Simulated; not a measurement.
# Charge state −1 of O_i (6-fold void) in SiO2 (P3_221)

How does the lattice of SiO2 (P3_221) respond to O_i (6-fold void) at charge −1, and which states lie at the filling edge? The model is a cell of 72 host atoms with 1 O put in.

Calculated with an electronic-structure code; plane-wave PAW DFT, PBEsol; relaxation and single points of a defect supercell at fixed charge in a uniform background.

**1. Starting point**

The cell holds 73 atoms: 24 Si and 49 O. Its edges and angles: a = 9.896 Å, b = 9.896 Å, c = 10.882 Å, α = 90.0°, β = 90.0°, γ = 120.0°. It derives from SiO2 (space group P3_221). Nearest the centre at fractional (0.463, 0.173, 0.405): O73 at 0.00 Å, O9 at 2.18 Å, Si3 at 2.18 Å, O17 at 2.19 Å, O40 at 2.19 Å, O23 at 2.19 Å, O7 at 2.37 Å, O43 at 2.63 Å. The cell carries charge −1.

The host's dielectric constants go in as inputs: (2.49, 2.49, 2.52) for the electrons alone, (4.62, 4.62, 4.85) with the ions, from a response run on this crystal (DFPT, PBEsol) at that run's own cell.

The cell's shortest repeat is 9.9 Å.

The run is spin-polarised, with the moment locked to 1 μB.

**2. Relaxing the atoms, PBEsol**

Each atom starts 0.05 Å or so off its site in a random direction. Forces are taken at one point at (¼, ¼, ¼). The cell holds 1 electron more than the neutral one, with a uniform background that keeps it neutral on the whole. The electron count is odd, so at least one spin is unpaired; this run locks the moment at 1 μB.

Contents of qm1_M1.relax/input.yaml:

```yaml
crystal:
  lattice:
    - [9.89597334, 0.0, 0.0]
    - [-4.94798667, 8.57016431, 0.0]
    - [0.0, 0.0, 10.88247842]
  atoms:
    - { symbol: Si, position: [0.0, 0.23518716, 0.16666667] }
    - { symbol: Si, position: [0.26481284, 0.26481284, 0.0] }
    - { symbol: Si, position: [0.23518716, 0.0, 0.33333333] }
    - { symbol: O, position: [0.0728039, 0.36653248, 0.27390324] }
    - { symbol: O, position: [0.29372858, 0.4271961, 0.44056991] }
    - { symbol: O, position: [0.13346752, 0.20627142, 0.10723658] }
    - { symbol: O, position: [0.20627142, 0.13346752, 0.39276342] }
    - { symbol: O, position: [0.4271961, 0.29372858, 0.05943009] }
    - { symbol: O, position: [0.36653248, 0.0728039, 0.22609676] }
    - { symbol: Si, position: [0.0, 0.23518716, 0.66666667] }
    - { symbol: Si, position: [0.26481284, 0.26481284, 0.5] }
    - { symbol: Si, position: [0.23518716, 0.0, 0.83333333] }
    - { symbol: O, position: [0.0728039, 0.36653248, 0.77390324] }
    - { symbol: O, position: [0.29372858, 0.4271961, 0.94056991] }
    - { symbol: O, position: [0.13346752, 0.20627142, 0.60723658] }
    - { symbol: O, position: [0.20627142, 0.13346752, 0.89276342] }
    - { symbol: O, position: [0.4271961, 0.29372858, 0.55943009] }
    - { symbol: O, position: [0.36653248, 0.0728039, 0.72609676] }
    - { symbol: Si, position: [0.0, 0.73518716, 0.16666667] }
    - { symbol: Si, position: [0.26481284, 0.76481284, 0.0] }
    - { symbol: Si, position: [0.23518716, 0.5, 0.33333333] }
    - { symbol: O, position: [0.0728039, 0.86653248, 0.27390324] }
    - { symbol: O, position: [0.29372858, 0.9271961, 0.44056991] }
    - { symbol: O, position: [0.13346752, 0.70627142, 0.10723658] }
    - { symbol: O, position: [0.20627142, 0.63346752, 0.39276342] }
    - { symbol: O, position: [0.4271961, 0.79372858, 0.05943009] }
    - { symbol: O, position: [0.36653248, 0.5728039, 0.22609676] }
    - { symbol: Si, position: [0.0, 0.73518716, 0.66666667] }
    - { symbol: Si, position: [0.26481284, 0.76481284, 0.5] }
    - { symbol: Si, position: [0.23518716, 0.5, 0.83333333] }
    - { symbol: O, position: [0.0728039, 0.86653248, 0.77390324] }
    - { symbol: O, position: [0.29372858, 0.9271961, 0.94056991] }
    - { symbol: O, position: [0.13346752, 0.70627142, 0.60723658] }
    - { symbol: O, position: [0.20627142, 0.63346752, 0.89276342] }
    - { symbol: O, position: [0.4271961, 0.79372858, 0.55943009] }
    - { symbol: O, position: [0.36653248, 0.5728039, 0.72609676] }
    - { symbol: Si, position: [0.5, 0.23518716, 0.16666667] }
    - { symbol: Si, position: [0.76481284, 0.26481284, 0.0] }
    - { symbol: Si, position: [0.73518716, 0.0, 0.33333333] }
    - { symbol: O, position: [0.5728039, 0.36653248, 0.27390324] }
    - { symbol: O, position: [0.79372858, 0.4271961, 0.44056991] }
    - { symbol: O, position: [0.63346752, 0.20627142, 0.10723658] }
    - { symbol: O, position: [0.70627142, 0.13346752, 0.39276342] }
    - { symbol: O, position: [0.9271961, 0.29372858, 0.05943009] }
    - { symbol: O, position: [0.86653248, 0.0728039, 0.22609676] }
    - { symbol: Si, position: [0.5, 0.23518716, 0.66666667] }
    - { symbol: Si, position: [0.76481284, 0.26481284, 0.5] }
    - { symbol: Si, position: [0.73518716, 0.0, 0.83333333] }
    - { symbol: O, position: [0.5728039, 0.36653248, 0.77390324] }
    - { symbol: O, position: [0.79372858, 0.4271961, 0.94056991] }
    - { symbol: O, position: [0.63346752, 0.20627142, 0.60723658] }
    - { symbol: O, position: [0.70627142, 0.13346752, 0.89276342] }
    - { symbol: O, position: [0.9271961, 0.29372858, 0.55943009] }
    - { symbol: O, position: [0.86653248, 0.0728039, 0.72609676] }
    - { symbol: Si, position: [0.5, 0.73518716, 0.16666667] }
    - { symbol: Si, position: [0.76481284, 0.76481284, 0.0] }
    - { symbol: Si, position: [0.73518716, 0.5, 0.33333333] }
    - { symbol: O, position: [0.5728039, 0.86653248, 0.27390324] }
    - { symbol: O, position: [0.79372858, 0.9271961, 0.44056991] }
    - { symbol: O, position: [0.63346752, 0.70627142, 0.10723658] }
    - { symbol: O, position: [0.70627142, 0.63346752, 0.39276342] }
    - { symbol: O, position: [0.9271961, 0.79372858, 0.05943009] }
    - { symbol: O, position: [0.86653248, 0.5728039, 0.22609676] }
    - { symbol: Si, position: [0.5, 0.73518716, 0.66666667] }
    - { symbol: Si, position: [0.76481284, 0.76481284, 0.5] }
    - { symbol: Si, position: [0.73518716, 0.5, 0.83333333] }
    - { symbol: O, position: [0.5728039, 0.86653248, 0.77390324] }
    - { symbol: O, position: [0.79372858, 0.9271961, 0.94056991] }
    - { symbol: O, position: [0.63346752, 0.70627142, 0.60723658] }
    - { symbol: O, position: [0.70627142, 0.63346752, 0.89276342] }
    - { symbol: O, position: [0.9271961, 0.79372858, 0.55943009] }
    - { symbol: O, position: [0.86653248, 0.5728039, 0.72609676] }
    - { symbol: O, position: [0.462931, 0.173328, 0.405135] }
  host:
    repeats: [2, 2, 2]
    atoms:
      - { symbol: Si, position: [0.0, 0.47037431, 0.33333333] }
      - { symbol: Si, position: [0.52962569, 0.52962569, 0.0] }
      # ... 7 more atoms of the perfect host
total_charge: -1
basis:
  ecutwfc: 420
  xc_grid: 2
hamiltonian:
  xc: pbesol
kpoints:
  mp_grid: { grid: [1, 1, 1], shift: [0.25, 0.25, 0.25] }
magnetization:
  spin_polarized: true
  initial_magnetization: 1
  spin_locking: { lock_magnetization: hard }
scf:
  occupations: { method: fixed }
  max_iter: 60
output:
  forces: true
  charged_corrections:
    epsilon: [2.49, 2.49, 2.52]
    static_epsilon: [4.62, 4.62, 4.85]
    defect_position: [0.462931, 0.173328, 0.405135]
relax:
  f_tol: 0.02
  max_steps: 80
  random_displacement: { amplitude: 0.05, seed: 2744 }
checkpoint:
  write: "../qm1_M1.relax.run"
  compress: false
  write_wavefunctions: true
  write_every: 100000
```

Launch:

```bash
$ dft run input.yaml --threads 8 --pin off --max-ram 22609MiB --backend cpu --events-out ev --progress --plain --runs-dir out
```

Numbers of over 12 decimals in the logs are rounded to 6 here.

The log of the run:

```text
[... repeated set-up lines and file paths are left out, and long positions are rounded to six places ...]
Engine: dft, aarch64-unknown-linux-gnu
Pseudopotentials: kind: paw
Pseudopotential: Si, paw, valence charge 4, recommended cutoff 420 eV (normal), Si.paw
Pseudopotential: O, paw, valence charge 6, recommended cutoff 420 eV (normal), O.paw
Functional definition: PBEsol
  exchange = pbesol_x
  correlation = pbesol_c
Crystal: 73 atoms, lattice volume = 922.944 Å³
Basis set: ecut = 420 eV, 18049 PW (Γ), exchange–correlation on 144×144×150 points (8 copies of the dense FFT grid, shifted against one another)
Bands: 269, of which v1, the nominal top of the filled ones, is band 196 counted from 1 (195 counted from 0)
Symmetry: 1 space group operations
k-points: 1
Non-local potential: Si, projectors of the file, l = 0: 2, l = 1: 2, l = 2: 2
Non-local potential: O, projectors of the file, l = 0: 2, l = 1: 2, l = 2: 1
PAW form: soft (Blöchl's): semilocal exchange-correlation on the pseudo side does not see the compensation charge
PAW frozen core: Si, regenerated for the run's functional, and the local potential with it (the file was generated under x = pbe(κ = 0.804, μ = 0.219515), c = pbe(β = 0.066725))
PAW frozen core: O, regenerated for the run's functional, and the local potential with it (the file was generated under x = pbe(κ = 0.804, μ = 0.219515), c = pbe(β = 0.066725))
PAW one-centre angular grid: Si, 110 points (default); XC on 64 Gauss nodes
PAW one-centre angular grid: O, 110 points (default); XC on 64 Gauss nodes
Initial density: superposition of atomic densities (chi_scale 0.1, normalization cell, long waves kept (reshape's long-wave potential 0.18 eV rms))
Starting moments: Σ|m| = 1 μB on 73 of 73 sites
Initial wavefunctions: pseudopotential atomic-orbital guess
Functional: x = pbesol(κ = 0.804, μ = 0.123457), c = pbesol(β = 0.046)
SCF iter   1: F=—  HF=-42497.369241 eV  |F-HF|=—  |Δ(HF+E_count)|=         —  Δρ=6.04e-2 (↑5.89e-2 ↓6.04e-2)  dr2=1.16e2  dr2_m=1.07e0  M=1.000 μB ∫|m|=1.049 μB  β_m=0.30  ethr=3.10e-3  ⟨swp⟩=4.0  Hψ=1908  notcnv=0  defer=138
preconditioner: auto → Resta (q_TF=auto, 2.364 Å⁻¹)  ε∞=2.9  [insulator: Δε(μ)=0.073 eV  Ē_g=17.685 eV  n_scr=212 (ndim 8)  ℏωp=24.2 eV  f_vac=0.007  ε∞_Penn≈2.9]
spin=Collinear: Resta preconditioning applied to the charge; magnetization (m = ρ↑ − ρ↓) channel mixes plain (no charge-response kernel on spin).
SCF iter   2: F=—  HF=-42469.743386 eV  |F-HF|=—  |Δ(HF+E_count)|=    2.76e1  Δρ=3.00e-2 (↑2.87e-2 ↓3.00e-2)  dr2=2.64e1  dr2_m=5.39e-1  M=1.000 μB ∫|m|=1.045 μB  β_m=0.42  ethr=3.10e-3  ⟨swp⟩=2.5  Hψ=954  notcnv=0  defer=143
SCF iter   3: F=—  HF=-42463.896050 eV  |F-HF|=—  |Δ(HF+E_count)|=    5.85e0  Δρ=1.33e-2 (↑1.26e-2 ↓1.33e-2)  dr2=2.67e0  dr2_m=1.14e-1  M=1.000 μB ∫|m|=1.065 μB  β_m=0.68  ethr=3.10e-3  ⟨swp⟩=2.5  Hψ=800  notcnv=0  defer=143
SCF iter   4: F=—  HF=-42463.895423 eV  |F-HF|=—  |Δ(HF+E_count)|=   6.27e-4  Δρ=2.20e-3 (↑2.20e-3 ↓1.67e-3)  dr2=1.28e-1  dr2_m=2.31e-3  M=1.000 μB ∫|m|=1.093 μB  β_m=0.62  ethr=6.82e-4  ⟨swp⟩=2.0  Hψ=860  notcnv=0  defer=139
SCF iter   5: F=—  HF=-42463.901408 eV  |F-HF|=—  |Δ(HF+E_count)|=   5.98e-3  Δρ=9.75e-4 (↑6.55e-4 ↓9.75e-4)  dr2=2.01e-2  dr2_m=8.55e-4  M=1.000 μB ∫|m|=1.105 μB  β_m=0.73  ethr=3.27e-5  ⟨swp⟩=3.5  Hψ=707  notcnv=0  defer=143
SCF iter   6: F=—  HF=-42463.920527 eV  |F-HF|=—  |Δ(HF+E_count)|=   1.91e-2  Δρ=4.71e-4 (↑3.23e-4 ↓4.71e-4)  dr2=3.25e-3  dr2_m=3.89e-4  M=1.000 μB ∫|m|=1.106 μB  β_m=0.87  ethr=5.14e-6  ⟨swp⟩=3.0  Hψ=858  notcnv=0  defer=143
SCF iter   7: F=—  HF=-42463.924272 eV  |F-HF|=—  |Δ(HF+E_count)|=   3.74e-3  Δρ=4.32e-4 (↑2.22e-4 ↓4.32e-4)  dr2=1.66e-3  dr2_m=3.40e-4  M=1.000 μB ∫|m|=1.107 μB  β_m=0.80  ethr=8.32e-7  ⟨swp⟩=3.0  Hψ=775  notcnv=0  defer=143
SCF iter   8: F=—  HF=-42463.924311 eV  |F-HF|=—  |Δ(HF+E_count)|=   3.91e-5  Δρ=3.20e-4 (↑5.67e-5 ↓3.20e-4)  dr2=2.97e-4  dr2_m=2.56e-4  M=1.000 μB ∫|m|=1.107 μB  β_m=0.90  ethr=4.26e-7  ⟨swp⟩=2.0  Hψ=773  notcnv=0  defer=143
SCF iter   9: F=—  HF=-42463.924627 eV  |F-HF|=—  |Δ(HF+E_count)|=   3.16e-4  Δρ=2.60e-4 (↑4.20e-5 ↓2.60e-4)  dr2=2.00e-4  dr2_m=1.69e-4  M=1.000 μB ∫|m|=1.107 μB  β_m=0.95  ethr=7.61e-8  ⟨swp⟩=3.0  Hψ=746  notcnv=0  defer=143
SCF iter  10: F=—  HF=-42463.925020 eV  |F-HF|=—  |Δ(HF+E_count)|=   3.92e-4  Δρ=1.51e-4 (↑8.86e-5 ↓1.51e-4)  dr2=2.27e-4  dr2_m=4.10e-5  M=1.000 μB ∫|m|=1.108 μB  β_m=0.93  ethr=5.11e-8  ⟨swp⟩=3.5  Hψ=942  notcnv=0  defer=143
SCF iter  11: F=—  HF=-42463.925087 eV  |F-HF|=—  |Δ(HF+E_count)|=   6.69e-5  Δρ=1.03e-4 (↑2.90e-5 ↓1.03e-4)  dr2=5.20e-5  dr2_m=2.26e-5  M=1.000 μB ∫|m|=1.108 μB  β_m=0.96  ethr=5.11e-8  ⟨swp⟩=3.5  Hψ=940  notcnv=0  defer=143
SCF iter  12: F=—  HF=-42463.925128 eV  |F-HF|=—  |Δ(HF+E_count)|=   4.14e-5  Δρ=2.78e-5 (↑2.08e-5 ↓2.78e-5)  dr2=1.03e-5  dr2_m=6.95e-7  M=1.000 μB ∫|m|=1.108 μB  β_m=0.90  ethr=1.33e-8  ⟨swp⟩=2.5  Hψ=742  notcnv=0  defer=143
SCF iter  13: F=-42463.925126 eV  HF=-42463.925130 eV  |F-HF|=3.85e-6  |Δ(HF+E_count)|=   1.92e-6  Δρ=1.74e-5 (↑1.30e-5 ↓1.74e-5)  dr2=4.80e-6  dr2_m=2.63e-7  M=1.000 μB ∫|m|=1.108 μB  ethr=2.56e-9  ⟨swp⟩=4.5  Hψ=1565  notcnv=0
SCF 1 converged in 13 iterations: F = -42463.925126 eV  dr2 = 4.80e-6
  greatest PAW one-centre occupation: 0.885 electrons in one spin orbital (limit 2), on the O atom at site 72 (counted from 0), in its partial waves of l = 0
relax step   1: F+E_penalty+E_count = -42463.92512599 eV  Δ(F+E_penalty+E_count) = +0.000e0 eV  max|allowed force component| = 4.625e0 eV/Å  Δτ_max = 0.0000 Å  (13 SCF iters, dr2 threshold 1.00e-5 eV, accepted)
[... the SCF cycles and remarks between the steps are left out from here to the last step ...]
relax step   2: F+E_penalty+E_count = -42466.84183196 eV  Δ(F+E_penalty+E_count) = -2.917e0 eV  max|allowed force component| = 3.760e0 eV/Å  Δτ_max = 0.1379 Å  (8 SCF iters, dr2 threshold 1.00e-4 eV, accepted)
relax step   3: F+E_penalty+E_count = -42468.99588340 eV  Δ(F+E_penalty+E_count) = -2.154e0 eV  max|allowed force component| = 1.584e0 eV/Å  Δτ_max = 0.1969 Å  (8 SCF iters, dr2 threshold 1.00e-4 eV, accepted)
relax step   4: F+E_penalty+E_count = -42469.53843241 eV  Δ(F+E_penalty+E_count) = -5.425e-1 eV  max|allowed force component| = 5.777e-1 eV/Å  Δτ_max = 0.2000 Å  (8 SCF iters, dr2 threshold 1.00e-4 eV, accepted)
relax step   5: F+E_penalty+E_count = -42469.60894183 eV  Δ(F+E_penalty+E_count) = -7.051e-2 eV  max|allowed force component| = 3.628e-1 eV/Å  Δτ_max = 0.0992 Å  (7 SCF iters, dr2 threshold 4.44e-5 eV, accepted)
[...]
relax step  14: F+E_penalty+E_count = -42470.19985621 eV  Δ(F+E_penalty+E_count) = -5.834e-2 eV  max|allowed force component| = 7.581e-1 eV/Å  Δτ_max = 0.1953 Å  (7 SCF iters, dr2 threshold 1.00e-4 eV, accepted)
relax step  15: F+E_penalty+E_count = -42470.27831307 eV  Δ(F+E_penalty+E_count) = -7.846e-2 eV  max|allowed force component| = 3.654e-1 eV/Å  Δτ_max = 0.2000 Å  (7 SCF iters, dr2 threshold 1.00e-4 eV, accepted)
relax step  16: F+E_penalty+E_count = -42470.29500755 eV  Δ(F+E_penalty+E_count) = -1.669e-2 eV  max|allowed force component| = 2.471e-1 eV/Å  Δτ_max = 0.0687 Å  (6 SCF iters, dr2 threshold 3.10e-5 eV, accepted)
relax step  17: F+E_penalty+E_count = -42470.29732825 eV  Δ(F+E_penalty+E_count) = -2.321e-3 eV  max|allowed force component| = 1.640e-1 eV/Å  Δτ_max = 0.0370 Å  (6 SCF iters, dr2 threshold 1.42e-5 eV, accepted)
relax step  18: F+E_penalty+E_count = -42470.29881195 eV  Δ(F+E_penalty+E_count) = -1.484e-3 eV  max|allowed force component| = 2.102e-2 eV/Å  Δτ_max = 0.0094 Å  (4 SCF iters, dr2 threshold 1.19e-5 eV, accepted)
relax step  19: F+E_penalty+E_count = -42470.29881307 eV  Δ(F+E_penalty+E_count) = -1.123e-6 eV  max|allowed force component| = 2.169e-2 eV/Å  Δτ_max = 0.0000 Å  (5 SCF iters, accepted)
SCF iter   1: F=—  HF=-42470.300096 eV  |F-HF|=—  |Δ(HF+E_count)|=         —  Δρ=1.34e-4 (↑1.02e-4 ↓1.34e-4)  dr2=2.02e-4  dr2_m=3.38e-5  M=1.000 μB ∫|m|=1.102 μB  β_m=0.30  ethr=5.14e-7  ⟨swp⟩=4.0  Hψ=1065  notcnv=0  defer=143
SCF iter   2: F=—  HF=-42470.300070 eV  |F-HF|=—  |Δ(HF+E_count)|=   2.54e-5  Δρ=9.57e-5 (↑7.41e-5 ↓9.57e-5)  dr2=1.06e-4  dr2_m=1.78e-5  M=1.000 μB ∫|m|=1.102 μB  β_m=0.65  ethr=5.16e-8  ⟨swp⟩=1.5  Hψ=555  notcnv=0  defer=138
SCF iter   3: F=—  HF=-42470.300044 eV  |F-HF|=—  |Δ(HF+E_count)|=   2.64e-5  Δρ=3.16e-5 (↑1.92e-5 ↓3.16e-5)  dr2=1.89e-5  dr2_m=7.44e-7  M=1.000 μB ∫|m|=1.102 μB  β_m=0.52  ethr=2.72e-8  ⟨swp⟩=2.5  Hψ=745  notcnv=0  defer=138
SCF iter   4: F=—  HF=-42470.298894 eV  |F-HF|=—  |Δ(HF+E_count)|=   1.15e-3  Δρ=7.73e-6 (↑7.53e-6 ↓7.73e-6)  dr2=1.14e-6  dr2_m=1.97e-8  M=1.000 μB ∫|m|=1.102 μB  β_m=0.69  ethr=4.83e-9  ⟨swp⟩=2.0  Hψ=705  notcnv=0  defer=138
SCF iter   5: F=—  HF=-42470.298894 eV  |F-HF|=—  |Δ(HF+E_count)|=   2.75e-8  Δρ=3.67e-6 (↑2.82e-6 ↓3.67e-6)  dr2=2.98e-7  dr2_m=1.04e-8  M=1.000 μB ∫|m|=1.102 μB  β_m=0.69  ethr=2.91e-10  ⟨swp⟩=2.5  Hψ=707  notcnv=0  defer=138
SCF iter   6: F=-42470.298894 eV  HF=-42470.298894 eV  |F-HF|=1.30e-8  |Δ(HF+E_count)|=   1.83e-8  Δρ=1.24e-6 (↑1.13e-6 ↓1.24e-6)  dr2=3.88e-8  dr2_m=4.17e-10  M=1.000 μB ∫|m|=1.102 μB  ethr=2.56e-11  ⟨swp⟩=4.0  Hψ=1529  notcnv=0
SCF 20 converged in 6 iterations: F = -42470.298894 eV  dr2 = 3.88e-8
relax step  20: F+E_penalty+E_count = -42470.29889413 eV  Δ(F+E_penalty+E_count) = -8.105e-5 eV  max|allowed force component| = 6.332e-3 eV/Å  Δτ_max = 0.0023 Å  (6 SCF iters, accepted)
NSCF: frozen V_eff on 1 k-points
the band table was solved once a step of the walk had ended and its energy, with any forces and stress, was formed, with the checks that follow a solve (2886 applications of the Hamiltonian). They found nothing against the state; [...]
SCF converged after 6 iterations
Stability checked in part: among states of this total moment the steps that led to this state did not find it unstable. No probe was made; neither looks for a lower state of another moment (fixed_total_moment; see scf.lower_state_search)
Magnetization: 1.0000 μB (196.0000 up, 195.0000 down)
Absolute magnetization: 1.1035 μB (∫|ρ↑−ρ↓|, with the PAW one-centre terms)
Spin contamination: 0.0032 ħ² per cell (⟨S²⟩ above its minimum at these occupations)
Per-site moments (μB) at R_I (Å): [(0.000181287, 0.662739), (-0.000156089, 0.663804), (-0.00239999, 0.683049), [... 70 left out ...]
Free energy (F): -42470.298894 eV
Harris-Foulkes:  -42470.298894 eV  (|F-HF|=1.30e-8)
Internal energy: -42470.298894 eV  (E = F + TS)
E sigma→0 (E₀):  -42470.298894 eV
Fermi energy:    3.348015 (↑ 3.348015, ↓ 3.069761) eV
--- Per-component energies (eV) ---
  E_band       = -1695.362109
  E_kinetic    = 9807.583873
  E_local      = -23995.804776  (includes V_loc(G=0)·N_el)
  E_nonlocal   = 2953.065596
  E_hartree    = 8581.624941
  E_xc         = -4917.980374
  E_vxc        = -5752.096706  (∫ρ·V_xc dr)
  E_paw        = -19493.158016  (= ΣΔE_a)
  E_vpaw       = -1871.486988  (= ΣTr[D̂ρ^β])
  E_aug_tail   = 0.126694  (compensation charges beyond the density's cutoff)
  E_ewald      = -15408.243397
  E_core_change = 2.486563  (= ΣΔE_core)
  E_smearing   = -0.000000  (= −TS)
  E_closure    = 0.000000  (closes the sum)
  E_deformation_potential = -11.802315  (in the stress; not in F)
  Σ components = -42470.298894   (vs F -42470.298894, Δ=0.00e0)
--- Forces (eV/Å), atoms counted from 1 ---
  atom   1  Si    -0.00065473     0.00104841    -0.00012126
  atom   2  Si    -0.00608507     0.00092298    -0.00180435
  atom   3  Si    -0.00068686    -0.00312188     0.00315792
  [... 3 atoms left out ...]
  atom   7  O     -0.00076428     0.00017483    -0.00118435
  [... 1 atom left out ...]
  atom   9  O     -0.00474196    -0.00136776    -0.00046389
  [... 7 atoms left out ...]
  atom  17  O     -0.00057443     0.00025772     0.00008625
  [... 5 atoms left out ...]
  atom  23  O     -0.00032940     0.00153625    -0.00110311
  [... 13 atoms left out ...]
  atom  37  Si     0.00627729     0.00633225    -0.00163973
  [... 2 atoms left out ...]
  atom  40  O     -0.00007510     0.00078968     0.00044302
  [... 2 atoms left out ...]
  atom  43  O      0.00092506    -0.00009445     0.00050544
  [... 7 atoms left out ...]
  atom  51  O      0.00016561     0.00038443     0.00015238
  [... 21 atoms left out ...]
  atom  73  O     -0.00033921    -0.00162623    -0.00054791
  max |Σ_I F_I| component: 3.10e-5 eV/Å
--- Charged-cell corrections in eV (Makov–Payne, q = -1.000 e, ε = [4.620, 4.620, 4.850]) ---
  F (periodic)     = -42470.298894  (uncorrected; the corrections below are reported, never added to it)
  E_corr1          = +0.447357  (monopole, q²α_M/2ε̄L, of the cell on which ε is isotropic)
  F Makov-Payne    = -42469.851537  (F + E_corr1; no measured alignment; for a localised charge, not one spread in a band: unchecked)
  no potential alignment in this run, which stands beside a crystal: run the host's input off dft write-host-input, and read the two finished runs by dft place-levels (neither reads a slab, a wire or a sheet, whose cell leaves a vacuum)
--- Band table (eV) ---
  k-point 0 ↑: bands = ["-16.7846", "-16.6557", "-16.6164", "-16.5571", [... 261 left out ...] "14.1725", "14.2261", "14.2585", "14.2913"]
  k-point 0 ↓: bands = ["-16.7756", "-16.6545", "-16.5864", "-16.5552", [... 261 left out ...] "14.1794", "14.2320", "14.2682", "14.3004"]
--- Relaxed structure (20 steps of the walk, 20 accepted, 0 SCFs on fresh bases) ---
  F+E_penalty+E_count = -42470.29889413 eV   max|allowed force component| = 6.332e-3 eV/Å
  atoms:
    - { symbol: Si, position: [0.003038, 0.243737, 0.168230] }
    - { symbol: Si, position: [0.279315, 0.276092, 0.000423] }
    - { symbol: Si, position: [0.247302, 0.004207, 0.331078] }
    [... 3 atoms left out ...]
    - { symbol: O, position: [0.208603, 0.134321, 0.392325] }
    [... 1 atom left out ...]
    - { symbol: O, position: [0.283242, 0.084578, 0.177247] }
    [... 7 atoms left out ...]
    - { symbol: O, position: [0.425646, 0.296199, 0.562220] }
    [... 5 atoms left out ...]
    - { symbol: O, position: [0.269495, 0.924881, 0.461631] }
    [... 13 atoms left out ...]
    - { symbol: Si, position: [0.477912, 0.218138, 0.172800] }
    [... 2 atoms left out ...]
    - { symbol: O, position: [0.563070, 0.366399, 0.270939] }
    [... 2 atoms left out ...]
    - { symbol: O, position: [0.717625, 0.130449, 0.399051] }
    [... 7 atoms left out ...]
    - { symbol: O, position: [0.632710, 0.207895, 0.606993] }
    [... 21 atoms left out ...]
    - { symbol: O, position: [0.436310, 0.069377, 0.289096] }
```

Elapsed: 6.4 min, on 8 threads of Arm Neoverse V2, shared host; peak memory 2.8 GiB; 35 min of CPU time.

(Part 1 of 2 ends here.)

[Logs are printed without paths, hosts, clocks, repeated set-up lines and the standing remarks that a program may print on its own settings, such as how far it seeks lower states.]

[Hosts, paths, dates, database ids (printed as entryN), source tags and the programs' standing remarks are cut or masked in the printed files.]

[A defect's name tells the site on which it was built; relaxed atoms can leave that site.]

[For some hosts the program warned that the k-mesh of the response run may be too coarse for force constants and the static dielectric constant; such warnings are not shown here.]
